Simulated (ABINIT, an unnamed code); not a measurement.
# Calculated records

```cif
data_bas
_symmetry_space_group_name_H-M 'F-43m'
_symmetry_Int_Tables_number 216
_cell_length_a 4.7321
_cell_length_b 4.7321
_cell_length_c 4.7321
_cell_angle_alpha 90.000
_cell_angle_beta 90.000
_cell_angle_gamma 90.000
_cell_volume 105.96
loop_
_atom_site_label
_atom_site_type_symbol
_atom_site_symmetry_multiplicity
_atom_site_Wyckoff_symbol
_atom_site_fract_x
_atom_site_fract_y
_atom_site_fract_z
_atom_site_occupancy
B1 B 4 a 0.00000 0.00000 0.00000 1
As1 As 4 d 0.25000 0.25000 0.75000 1
_calc_subject 'BAs (F-43m): the gap against temperature'
_calc_method 'DFT LDA, scalar-relativistic, plane waves, PseudoDojo norm-conserving pseudopotentials'
_calc_program 'ABINIT 10.8.3'
_calc_settings_of_one_run 'cutoff 34 Ha, 8×8×8 k-mesh, nonlocal form spherical harmonics, fixed occupations, tolvrs 1.00e-10, 4×4×4 q-mesh'
_calc_notes 'The program’s warnings: ASR/=0 not allowed with q/=0 => ASR reset to 0 locally 
. The field response is not converged in its k mesh. The base run prints -18 GPa, mostly the error of a finite basis; the relaxation, with a smoothed and higher cutoff, had brought the cell to rest. An error of this size shows a cutoff that is short for these files. ε∞, the Born charges and what follows from them are probably not converged in the k mesh. These are harmonic frequencies at zero temperature: anharmonic shifts and linewidths and thermal expansion are left out.'
_calc_space_group_after_relaxation 'F-43m'
_calc_volume_per_atom '13.2 Å³'
_calc_highest_optical_zone_centre_mode_no_lo_to_term '700.7 cm⁻¹'
_calc_highest_mode_moved_by_the_lo_to_term_probably_not_converged_in_the_k_mesh '704.7 cm⁻¹'
_calc_mean_high_frequency_dielectric_constant_probably_not_converged_in_the_k_mesh '10.00'
_calc_largest_born_charge_in_size_third_of_the_trace_probably_not_converged_in_the_k_mesh '0.571 e'
_calc_mean_static_dielectric_constant_probably_not_converged_in_the_k_mesh '10.1'
_calc_q_mesh '4×4×4'
_calc_lowest_mode_on_the_q_mesh_acoustic_ones_at_the_zone_centre_apart '112.0 cm⁻¹'
_calc_zero_point_energy_per_atom '82.5 meV'
_calc_heat_capacity_at_300_k '17.0 J/(mol atoms K)'
_calc_vibrational_entropy_at_300_k '15.6 J/(mol atoms K)'
_calc_kohn_sham_gap_on_the_mesh '1.12 eV'
_calc_zero_point_shift_of_the_gap '-93 meV'
_calc_shift_of_the_gap_at_300_k '-117 meV'
_calc_imaginary_modes_on_the_q_mesh 'none'
```

Measured cost of this study's runs, whether or not they are used above (LDA, BAs, 2 atoms), on shared hosts:

| program | run | k-mesh | cutoff | q-mesh | fine q-mesh | hardware | runs | wall time |
| --- | --- | --- | --- | --- | --- | --- | --- | --- |
| unnamed code | SCF | 6×6×6 | 925.2 eV | – | – | 4 threads of Intel Xeon Platinum 8559C (Emerald Rapids) | 1 | 0.26 s |
| unnamed code | cell relaxation | 8×8×8 | 925.2 eV | – | – | 4 threads of Intel Xeon Platinum 8559C (Emerald Rapids) | 1 | 8.8 s |

Each time is that of one step. Some steps read the files of earlier runs, which need not all be listed here.

[Host names and launcher messages were left out of these logs when they were recorded.]

[Logs are printed without paths, hosts, clocks, repeated set-up lines and the standing remarks that a program may print on its own settings, such as how far it seeks lower states.]

[Hosts, paths, dates, database ids (printed as entryN), source tags and the programs' standing remarks are cut or masked in the printed files.]
